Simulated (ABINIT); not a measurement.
## How the form of the self-energy moves the gap of Cs2AgSbBr6 (Fm-3m)

How much does the gap of Cs2AgSbBr6 (Fm-3m) depend on the approximation to the self-energy?

Method: PBEsol and many-body steps on it, plane waves, in ABINIT 10.8.3.

**Experimental background.**

- Gap 2.18 eV: indirect optical gap from Tauc plot; photothermal deflection spectroscopy; film (solution-processed film on quartz, about 200 nm thick) (“Bandgap Lowering in Mixed Alloys of Cs2Ag(SbxBi1-x)Br6 Double Perovskite Thin Films”, 2020, arxiv:2007.00388).

This is a report of a sequence of runs, with most program output left out.

### 1. The structure

The structure is cubic, space group Fm-3m (No. 225). Conventional cell: a = 11.379 Å, b = 11.379 Å, c = 11.379 Å, α = 90.00°, β = 90.00°, γ = 90.00°. Nearest to Cs lie 12 Br at 4.02 Å. Ag has 6 Br at 2.86 Å nearest. Sb has 6 Br at 2.83 Å nearest. Nearest to Br lie 1 Sb at 2.83 Å and 1 Ag at 2.86 Å and 4 Cs at 4.02 Å. Farther neighbours and most contacts between anions are not listed.

The cell and positions are those that the Materials Project relaxed with its own functionals (PBE, PBE+U or r2SCAN), kept fixed. Spin-orbit coupling is left out unless a step names it.

### 2. Empty states on the mesh, 2×2×2 mesh, 362 bands

This step: ABINIT 10.8.3; DFT, PBEsol, plane waves, norm-conserving pseudopotentials.

The sums over transitions need many empty states on a uniform mesh; this step solves for them.

File run.abi:

```
acell 3*1.0 Angstrom
rprim 
  0.000000000000 5.689253000000 5.689253000000
  5.689253000000 0.000000000000 5.689253000000
  5.689253000000 5.689253000000 0.000000000000
ntypat 4
znucl 55 47 51 35
natom 10
typat 1 1 2 3 4 4 4 4 4 4
xred 
  0.750000000000 0.750000000000 0.750000000000
  0.250000000000 0.250000000000 0.250000000000
  0.500000000000 0.500000000000 0.500000000000
  0.000000000000 0.000000000000 0.000000000000
  0.751554000000 0.248446000000 0.248446000000
  0.248446000000 0.248446000000 0.751554000000
  0.248446000000 0.751554000000 0.751554000000
  0.248446000000 0.751554000000 0.248446000000
  0.751554000000 0.248446000000 0.751554000000
  0.751554000000 0.751554000000 0.248446000000
pp_dirpath "pseudos"
pseudos "Cs.upf, Ag.upf, Sb.upf, Br.upf"
ecut 40
ngkpt 2 2 2
nshiftk 1
shiftk 0 0 0
kptopt 1
chksymbreak 0
iscf -2
irdden 1
istwfk *1
nband 362
nbdbuf 32
tolwfr 1e-09
nstep 60
prtvol 0
indata_prefix "in"
outdata_prefix "out"
tmpdata_prefix "tmp"
```

Started as:

```bash
$ OMP_NUM_THREADS=2 mpirun -n 3 abinit run.abi > log
```

Wall time 12 min (3 MPI ranks of Arm Neoverse V1, shared host); peak memory 1.3 GiB; 57 min of CPU time.

This step gave:

```yaml
gap: 0.8123 eV
k_of_the_valence_top: 0.5, 0.5, 0
k_of_the_conduction_bottom: 0.5, 0, 0
least_direct_gap: 1.981 eV
k_points_computed: 3
lowest_point_of_the_top_converged_band_above_the_valence_top: 38.86 eV
```

On this mesh the gap is 0.812 eV.

The density comes from a self-consistent run that is not shown.

### 3. Screening, 2×2×2 mesh, 182 bands, screening to 114.3 eV

The RPA dielectric matrix is built and inverted for each q.

This step: RPA screening on PBEsol, plane waves, norm-conserving pseudopotentials.

Changes to run.abi since step 2:

```diff
@@ -28,10 +28,11 @@
 chksymbreak 0
-iscf -2
-irdden 1
 istwfk *1
-nband 362
-nbdbuf 32
-tolwfr 1e-09
-nstep 60
-prtvol 0
+occopt 1
+irdwfk 1
+optdriver 3
+nband 182
+ecuteps 4.2
+inclvkb 2
+awtr 1
+symchi 1
 indata_prefix "in"
```

Started as:

```bash
$ OMP_NUM_THREADS=1 mpirun -n 8 abinit run.abi > log
```

Elapsed: 4 min, on 8 MPI ranks; peak memory 15 GiB; 32 min of CPU time.

This step gave:

```
ε∞ with local fields, on this mesh, along the program's q direction : 6.549
the same without local fields                                       : 7.771
plasma frequency                                                    : 24.63 eV
plane waves in the screening matrix                                 : 965
```

Local fields lower ε∞ by 16 %. On a Γ-centred mesh this coarse the value itself is usually too large, while a short band sum pulls it down.

### 4. G0W0, Godby-Needs plasmon pole

The self-energy is evaluated for the states that the input lists, and the levels follow from it, in one-shot runs by the linearised quasiparticle equation.

This step: G0W0 on PBEsol, plane waves, norm-conserving pseudopotentials.

Changes to run.abi since step 3:

```diff
@@ -31,8 +31,19 @@
 irdwfk 1
-optdriver 3
+optdriver 4
 nband 182
+gwcalctyp 0
+ecutsigx 40
+symsigma 1
+nkptgw 3
+kptgw 
+  0.5000000000 0.5000000000 0.0000000000
+  0.5000000000 0.0000000000 0.0000000000
+  0.0000000000 0.0000000000 0.0000000000
+bdgw 
+  80 83
+  79 84
+  80 84
 ecuteps 4.2
-inclvkb 2
-awtr 1
-symchi 1
+irdscr 1
+ppmodel 1
 indata_prefix "in"
```

Elapsed: 76 s, on 8 MPI ranks; peak memory 9.2 GiB; 10 min of CPU time.

This step gave:

```
G0W0 gap on the points computed              : 2.533 eV
starting gap on the mesh                     : 0.8123 eV
k of the valence top                         : 0.5, 0.5, 0
k of the conduction bottom                   : 0.5, 0, 0
Z at the valence top                         : 0.789
Z at the conduction bottom                   : 0.812
least direct G0W0 gap on the computed points : 3.735 eV
```

The gap on the mesh goes from 0.81 eV to 2.53 eV, a correction of +1.72 eV.

### 5. G0W0, Hybertsen-Louie plasmon pole

Changes to run.abi since step 4:

```diff
@@ -47,3 +47,3 @@
 irdscr 1
-ppmodel 1
+ppmodel 2
 indata_prefix "in"
```

Wall time 77 s (8 MPI ranks); peak memory 9.2 GiB.

Numbers from this step:

```yaml
g0w0_gap_on_the_points_computed: 2.618 eV
starting_gap_on_the_mesh: 0.8123 eV
k_of_the_valence_top: 0.5, 0.5, 0
k_of_the_conduction_bottom: 0.5, 0, 0
z_at_the_valence_top: 0.879
z_at_the_conduction_bottom: 0.885
least_direct_g0w0_gap_on_the_computed_points: 3.918 eV
```

Against G0W0 in ABINIT (2×2×2 mesh, 182 bands, screening to 114.3 eV, Godby-Needs plasmon pole), the gap moves by +0.085 eV.

### 6. G0W0, Engel-Farid plasmon pole

Changes to run.abi since step 5:

```diff
@@ -47,3 +47,3 @@
 irdscr 1
-ppmodel 2
+ppmodel 4
 indata_prefix "in"
```

Wall time 66 s (8 MPI ranks); peak memory 8.9 GiB.

This step gave:

* G0W0 gap on the points computed: 2.431 eV
* starting gap on the mesh: 0.8123 eV
* k of the valence top: 0.5, 0.5, 0
* k of the conduction bottom: 0.5, 0, 0
* least direct G0W0 gap on the computed points: 3.710 eV

Against G0W0 in ABINIT (2×2×2 mesh, 182 bands, screening to 114.3 eV, Godby-Needs plasmon pole), the gap moves by −0.102 eV.

### 7. One-shot Hartree-Fock

This step: one-shot Hartree-Fock on PBEsol, plane waves, norm-conserving pseudopotentials.

Changes to run.abi since step 6:

```diff
@@ -32,4 +32,4 @@
 optdriver 4
-nband 182
-gwcalctyp 0
+nband 85
+gwcalctyp 5
 ecutsigx 40
@@ -45,5 +45,4 @@
   80 84
-ecuteps 4.2
-irdscr 1
-ppmodel 4
+ixc_sigma 40
+fftgw 31
 indata_prefix "in"
```

Wall time 19 s (8 MPI ranks); peak memory 8 GiB.

Numbers from this step:

```yaml
quasiparticle_gap_on_the_points_computed: 7.812 eV
starting_gap_on_the_mesh: 0.8123 eV
k_of_the_valence_top: 0.5, 0.5, 0
k_of_the_conduction_bottom: 0.5, 0, 0
least_direct_quasiparticle_gap_on_the_computed_points: 8.579 eV
```

Against G0W0 in ABINIT (2×2×2 mesh, 182 bands, screening to 114.3 eV, Godby-Needs plasmon pole), the gap moves by +5.279 eV.

### 8. The runs together

Times are wall times on 8 MPI ranks of Arm Neoverse V1, shared host, good to a factor of about two. A run's time includes the screening step that it read.

```tsv
run	mesh	bands	screening cutoff (eV)	DFT gap (eV)	gap on the mesh (eV)	direct (eV)	ε∞ used	time
G0W0, Godby-Needs plasmon pole	2×2×2	182	114.3	0.812	2.533	3.735	6.55	5.3 min
G0W0, Hybertsen-Louie plasmon pole	2×2×2	182	114.3	0.812	2.618	3.918	6.55	5.3 min
G0W0, Engel-Farid plasmon pole	2×2×2	182	114.3	0.812	2.431	3.710	6.55	5.1 min
one-shot Hartree-Fock	2×2×2	-	-	0.812	7.812	8.579	-	19 s
```

### 9. Outcome

```
G0W0, Godby-Needs plasmon pole     : 2.533 eV
G0W0, Hybertsen-Louie plasmon pole : 2.618 eV
G0W0, Engel-Farid plasmon pole     : 2.431 eV
one-shot Hartree-Fock              : 7.812 eV
known limits                       : not at the basis limit; d shell near the gap, gap tends to lie low; no spin-orbit coupling; coarse k mesh
```

In words: G0W0, Hybertsen-Louie plasmon pole: +0.085 eV against G0W0, Godby-Needs plasmon pole. G0W0, Engel-Farid plasmon pole: −0.102 eV against G0W0, Godby-Needs plasmon pole. One-shot Hartree-Fock: +5.279 eV against G0W0, Godby-Needs plasmon pole. Bare exchange alone opens the gap to 7.81 eV; against G0W0, correlation takes back 5.28 eV. Against experiment, by G0W0, Godby-Needs plasmon pole: the gap of 2.53 eV lies +0.35 eV from the measured 2.18 eV (indirect, 2020). These are gaps on the mesh, at modest bands and cutoff. The calculation has static nuclei and no excitons; a measured gap holds zero-point and thermal motion, which mostly lowers it. Bands and cutoff are finite, so the gap is not at the basis limit. The miss can reach some tenths of an eV and take either sign; the mesh is an error of its own. The 2×2×2 mesh is coarse for this cell, which bears on the long-range parts of exchange and screening. A d shell, filled or nearly so, lies near the gap. One-shot GW converges very slowly in bands there, not always from below, and on a semilocal start the gap tends to come out low; starts rich in exact exchange can overshoot instead. The many-body steps are scalar-relativistic: spin-orbit coupling is not in them.

[Paths, hosts, dates, memory and timing lines, banners, echoed tables and standing remarks are left out of the program output.]

[Logs are printed without paths, hosts, clocks, repeated set-up lines and the standing remarks that a program may print on its own settings, such as how far it seeks lower states.]

[Runs of the session that timed out or met a known fault of the program may be left out.]

[Hosts, paths, dates, database ids (printed as entryN), source tags and the programs' standing remarks are cut or masked in the printed files.]

[G0W0 gaps are taken among the corrected bands and points alone; a level outside them can change the order at an edge.]

[Where the unnamed code stands beside ABINIT at settings called matched, ABINIT's density can come from a denser mesh and the files from another edition; pairs whose starting gaps differed by over 0.03 eV were left out, so agreement reads better than it is.]
